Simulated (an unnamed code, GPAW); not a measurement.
# VO2 (model structure) sheet: optical absorption

Wanted: the polarisability per area and the absorbance of a VO2 (model structure) sheet. The cell was made here by substitution or stacking, whether or not such a phase is known. The cell is first relaxed with the unnamed code.

Calculated with GPAW 26.7.0; DFT, PBE, plane-wave PAW (GPAW data sets), scalar-relativistic, RPA, optical limit.

Report form: the programs' logs are mostly left out.

## 1. The starting structure

The cell holds 3 atoms: 1 V and 2 O. Cell: a = 2.637 Å, b = 2.637 Å, c = 28.382 Å, α = 90.0°, β = 90.0°, γ = 120.0°. All S replaced by O in a single layer of VS2. Vacuum lies along c. The height across the vacuum is the one that the program set for its solve, not the one typed.

## 2. Relaxation

The structure was built or cut out here, so it is relaxed before any spectrum is computed.

This step: DFT, PBE, plane-wave PAW, default files, scalar-relativistic, relaxation (unnamed code).

input.yaml reads:

```yaml
crystal:
  lattice:
    - [2.6373498076, -2.9e-09, 0.0]
    - [-1.3186749013, 2.2840119335, 0.0]
    - [0.0, 0.0, 18.84047793]
  atoms:
    - { symbol: V, position: [0.3333333333, 0.6666666667, 0.5], spin: 2.0 }
    - { symbol: O, position: [0.0, 0.0, 0.56080425] }
    - { symbol: O, position: [0.6666666667, 0.3333333333, 0.43919575] }
  periodic: [true, true, false]
magnetization:
  spin_polarized: true
kpoints:
  mp_grid: { grid: [10, 10, 1] }
scf:
  occupations: { method: fermi_dirac, width: 0.05 }
hamiltonian:
  xc: pbe
output:
  forces: true
  stress: true
relax:
  f_tol: 0.02
  max_steps: 50
  cell: {}
```

The run is started by

```sh
$ dft run input.yaml --threads 1 --pin off --max-ram 4096MiB --backend cpu --events-out ev --progress --plain --runs-dir out
```

The job ended after 87 s (1 thread of Arm Neoverse N1, shared host; peak memory 0.47 GiB).

With the open boundary the program solves in a cell lengthened to 28.4 Å along the normal; volumes below are of that cell.

Step by step:

```csv
step,energy less that of the first step (eV),largest force component (eV/Å),volume (Å³)
1,0.0000,0.3665,170.97
2,-0.4145,0.3034,187.32
3,-0.5066,0.0979,202.42
4,-0.5126,0.0066,200.08
5*,-0.5881,0.0156,200.08
6,-0.5890,0.2665,204.36
7,-0.5929,0.0108,204.29
8*,-0.5967,0.0107,204.29
```

Relaxation steps marked * repeat the geometry before them on a plane-wave basis chosen anew for their cell, so energy and pressure can jump there.

Forces are held to the 12 operations that the run works with; a distortion that breaks them can't arise in this run.

```csv
cell as run,before,after,change
a (Å),2.637,2.883,+9.3 %
b (Å),2.637,2.883,+9.3 %
```

The atoms that moved most (Å, along periodic axes as changes of fractional coordinates times the final cell, across vacuum about the mean position):

```csv
atom,dx,dy,dz,length
O3,0.000,0.000,0.148,0.148
O2,0.000,0.000,-0.148,0.148
```

Final coordinates:

```xyz
3
Lattice="2.8830 0.0000 0.0000 -1.4415 2.4967 0.0000 0.0000 0.0000 28.3823" Properties=species:S:1:pos:R:3
V     0.0000    1.6645    9.4202
O     0.0000    0.0000   10.4176
O     1.4415    0.8322    8.4229
```

The relaxation ends with a largest force component of 0.011 eV/Å.

## 3. Ground state

The self-consistent density comes first; it also tells whether there is a gap, which decides the occupations and the need for a Drude term.

This step: DFT, PBE, plane-wave PAW (GPAW data sets), scalar-relativistic, ground state (GPAW 26.7.0).

The cell differs from the one that the last finished run ended in (c 28.382 → 18.840 Å).

gs.py reads:

```python
from ase import Atoms
from ase.dft.bandgap import bandgap
from gpaw import GPAW, PW, FermiDirac

atoms = Atoms(['V', 'O', 'O'],
              cell=[[2.882959925564, -0.000000003217, 0.000000000000],
                    [-1.441479959996, 2.496716535239, 0.000000000000],
                    [0.000000000000, 0.000000000000, 18.840477930000]],
              scaled_positions=[[0.333333333333, 0.666666666667, 0.500000000000],
                                [1.000000000000, 1.000000000000, 0.552934902100],
                                [0.666666666667, 0.333333333333, 0.447065097900]],
              pbc=[True, True, False])
atoms.set_initial_magnetic_moments([2.0, 0.0, 0.0])
atoms.calc = GPAW(mode=PW(450), xc='PBE', kpts={'size': (9, 9, 1), 'gamma': True},
                  occupations=FermiDirac(0.05), maxiter=150, txt='gs.txt')
print('energy (eV)', atoms.get_potential_energy())
print('Fermi level (eV)', atoms.calc.get_fermi_level())
print('valence electrons', atoms.calc.get_number_of_electrons())
print('gap (eV)', bandgap(atoms.calc, output=None)[0])
print('direct gap (eV)', bandgap(atoms.calc, direct=True, output=None)[0])
print('moments', atoms.get_magnetic_moments().round(3).tolist())
atoms.calc.write('gs.gpw')
```

The run is started by

```sh
$ OMP_NUM_THREADS=1 python gs.py
```

Read-outs, printed or worked out from the files:

| Quantity | Value |
| --- | --- |
| energy | -23.59 eV |
| Fermi energy | -3.612 eV |
| electrons | 25 |
| site moments | 0.96, -0.014, -0.014 μB |

There are states at the Fermi level within the smearing, so the occupations stay smeared and the carriers get a Drude term.

## 4. Bands for the response

At the fixed density, many empty bands are solved on the mesh of the response, since the spectrum sums over them.

This step: DFT, PBE, plane-wave PAW (GPAW data sets), scalar-relativistic, bands at fixed density (GPAW 26.7.0).

nscf.py reads:

```python
from ase.dft.bandgap import bandgap
from gpaw import GPAW, FermiDirac

calc = GPAW('gs.gpw').fixed_density(kpts={'size': (30, 30, 1), 'gamma': True}, nbands=48, convergence={'bands': 42},
                                    occupations=FermiDirac(0.05), txt='nscf.txt')
print('gap (eV)', bandgap(calc, output=None)[0])
print('direct gap (eV)', bandgap(calc, direct=True, output=None)[0])
print('top band over the Fermi level (eV)', min(calc.get_eigenvalues(kpt=k)[41] for k in range(len(calc.get_ibz_k_points()))) - calc.get_fermi_level())
calc.write('full.gpw', mode='all')
```

The run is started by

```sh
$ OMP_NUM_THREADS=1 python nscf.py
```

## 5. Dielectric function, RPA

Local fields let the induced charge screen the field inside the cell, which as a rule lowers ε, most along directions where the density is uneven.

This step: DFT, PBE, plane-wave PAW (GPAW data sets), scalar-relativistic, RPA, optical limit (GPAW 26.7.0).

df.py reads:

```python
from gpaw.response.df import DielectricFunction

df = DielectricFunction('full.gpw', frequencies={'type': 'nonlinear', 'domega0': 0.03, 'omega2': 8},
                        ecut=50,
                        eta=0.1,
                        nbands=42,
                        truncation='2D',
                        rate=0.2,
                        txt='df.txt')
for direction in ['x', 'z']:
    df.get_polarizability(xc='RPA', direction=direction, filename=f'df_{direction}.csv')
```

The run is started by

```sh
$ OMP_NUM_THREADS=1 python df.py
```

Read-outs, printed or worked out from the files:

- strongest absorbance peak: 6.560 eV
- peak absorbance: 12.40 %

Some rows of df_x.csv (energy; Re and Im without local fields; Re and Im with them):

```text
0.000000, 45.811608, -0.000000, 45.767751, -0.000000
0.555532, -2.911384, 10.561750, -2.948208, 10.575808
1.143969, -1.755729, 2.126168, -1.785185, 2.135478
1.768324, 0.652996, 0.350622, 0.614115, 0.350767
2.431988, 1.962037, 0.325500, 1.915437, 0.313532
3.138794, 2.674299, 1.531315, 2.653652, 1.486604
3.893091, 1.849694, 2.149288, 1.855410, 2.104036
4.699832, 1.450082, 2.227906, 1.410607, 2.311968
5.564682, 1.624437, 2.830170, 1.494755, 2.797935
6.494155, -0.146141, 3.545126, -0.160753, 3.406797
7.495775, -1.568086, 1.795069, -1.530240, 1.764651
8.578281, -0.946589, 0.813712, -0.943052, 0.798441
9.751884, -0.964755, 0.468889, -0.969836, 0.478942
11.028587, -0.390794, 0.184567, -0.403059, 0.186825
12.422601, -0.108716, 0.243742, -0.126708, 0.244844
13.950874, 0.062948, 0.256594, 0.027148, 0.253114
15.633783, 0.059054, 0.470703, 0.015572, 0.437080
17.496047, 0.042618, 0.569493, 0.022394, 0.480038
19.567954, -0.302419, 0.585045, -0.169037, 0.546258
```

Absorbance of the free sheet, E ∥ x against photon energy; read off at these points:

```csv
photon energy (eV),"absorbance of the free sheet, E ∥ x (%)"
0.88,3.15
1.00,2.49
1.50,0.697
2.00,0.320
2.50,0.553
3.00,2.10
3.50,4.25
4.00,5.57
4.07,5.87
4.50,5.35
5.00,5.96
5.50,8.45
6.00,9.97
6.50,12.3
7.00,10.7
7.50,7.72
8.00,5.40
8.50,4.18
9.00,3.89
9.50,4.47
10.00,1.89
10.50,1.61
11.00,1.30
11.50,1.33
12.00,1.49
12.50,1.86
13.00,1.89
13.50,1.91
14.00,2.22
14.50,2.89
15.00,3.44
15.50,4.23
16.00,4.18
16.50,4.29
17.00,4.55
17.50,5.07
18.00,5.03
18.50,5.57
19.00,6.08
19.33,7.05
19.50,6.61
```

The Im polarisability per area has structure finer than the step of the table below, so its rows give means over 0.5 eV, whole bins alone (the curve runs from 0.619 to 19.7 eV). Peaks (eV: height): E ∥ x 3.64: 2.44, 5.71: 3.34, 6.55: 3.41, 19.33: 0.618; E ∥ z 8.64: 0.0654, 12.26: 0.263, 16.03: 0.168.

The Im polarisability per area by photon energy; means over each step:

```csv
photon energy (eV),E ∥ x (Å),E ∥ z (Å)
1.0,3.99,0.00829
1.5,0.800,0.00261
2.0,0.274,0.00116
2.5,0.410,0.00190
3.0,1.16,0.00653
3.5,2.00,0.00952
4.0,2.23,0.00851
4.5,2.06,0.00851
5.0,2.19,0.00685
5.5,2.82,0.00909
6.0,3.06,0.0123
6.5,3.30,0.0180
7.0,2.69,0.0169
7.5,1.79,0.0219
8.0,1.13,0.0223
8.5,0.790,0.0492
9.0,0.730,0.0585
9.5,0.725,0.0459
10.0,0.325,0.0311
10.5,0.240,0.0410
11.0,0.187,0.0742
11.5,0.179,0.131
12.0,0.199,0.224
12.5,0.228,0.194
13.0,0.231,0.131
13.5,0.235,0.119
14.0,0.258,0.114
14.5,0.315,0.122
15.0,0.377,0.153
15.5,0.444,0.159
16.0,0.427,0.162
16.5,0.420,0.145
17.0,0.428,0.128
17.5,0.462,0.112
18.0,0.460,0.107
18.5,0.491,0.118
19.0,0.540,0.125
```

Table of Re polarisability per area by photon energy:

```csv
photon energy (eV),E ∥ x (Å),E ∥ z (Å)
1.0,-2.53,0.206
1.5,-0.168,0.208
2.0,1.15,0.213
2.5,2.05,0.217
3.0,2.66,0.222
3.5,2.58,0.219
4.0,1.80,0.220
4.5,1.68,0.220
5.0,1.48,0.225
5.5,1.42,0.232
6.0,0.562,0.237
6.5,-0.180,0.235
7.0,-0.994,0.242
7.5,-1.53,0.252
8.0,-1.38,0.256
8.5,-0.949,0.284
9.0,-0.708,0.254
9.5,-0.887,0.244
10.0,-0.777,0.264
10.5,-0.554,0.304
11.0,-0.411,0.320
11.5,-0.280,0.351
12.0,-0.195,0.299
12.5,-0.136,0.181
13.0,-0.0978,0.192
13.5,-0.0349,0.205
14.0,0.0346,0.212
14.5,0.0742,0.231
15.0,0.119,0.233
15.5,0.0335,0.209
16.0,0.0255,0.195
16.5,-0.00696,0.170
17.0,0.0113,0.177
17.5,0.0214,0.184
18.0,0.00225,0.205
18.5,0.00269,0.218
19.0,-0.00209,0.214
19.5,-0.158,0.246
```

## 6. Summary of results

* strongest absorbance peak: 6.56 eV
* peak absorbance: 12.4 %

At this level (PBE, RPA) the VO2 sheet is metallic or nearly so and absorbs 0.4 % of green light at normal incidence. In the base run the highest peak of the absorbance, the carriers’ rise at the lowest energies apart, is 12.4 % of normally incident light, at 6.56 eV (E ∥ x, up to 20 eV). The carriers' damping of 0.2 eV is typed, not computed; it shapes the response at the lowest energies. The magnetic state comes from one start and need not be the lowest. The sum runs over mesh points, so small or evenly spaced maxima can still be ripples of the mesh. The curves end at 20 eV, about where the summed bands run out. GPAW gives the polarisability directly, with the Coulomb interaction cut off across the sheet. In this version of GPAW the matrix elements of the optical limit are incomplete, which can lower ε − 1 by up to a tenth where first-row anions or d states rule, and shift it by more in d metals. GPAW's carrier term has the form −ωp²/(ω + i·rate)², which damps like twice the rate and fails at low energy, so the curves leave the lowest energies out.

[Machine, clock and banner lines and Python warnings are left out of the logs.]

[Logs are printed without paths, hosts, clocks, repeated set-up lines and the standing remarks that a program may print on its own settings, such as how far it seeks lower states.]

[Hosts, paths, dates, database ids (printed as entryN), source tags and the programs' standing remarks are cut or masked in the printed files.]
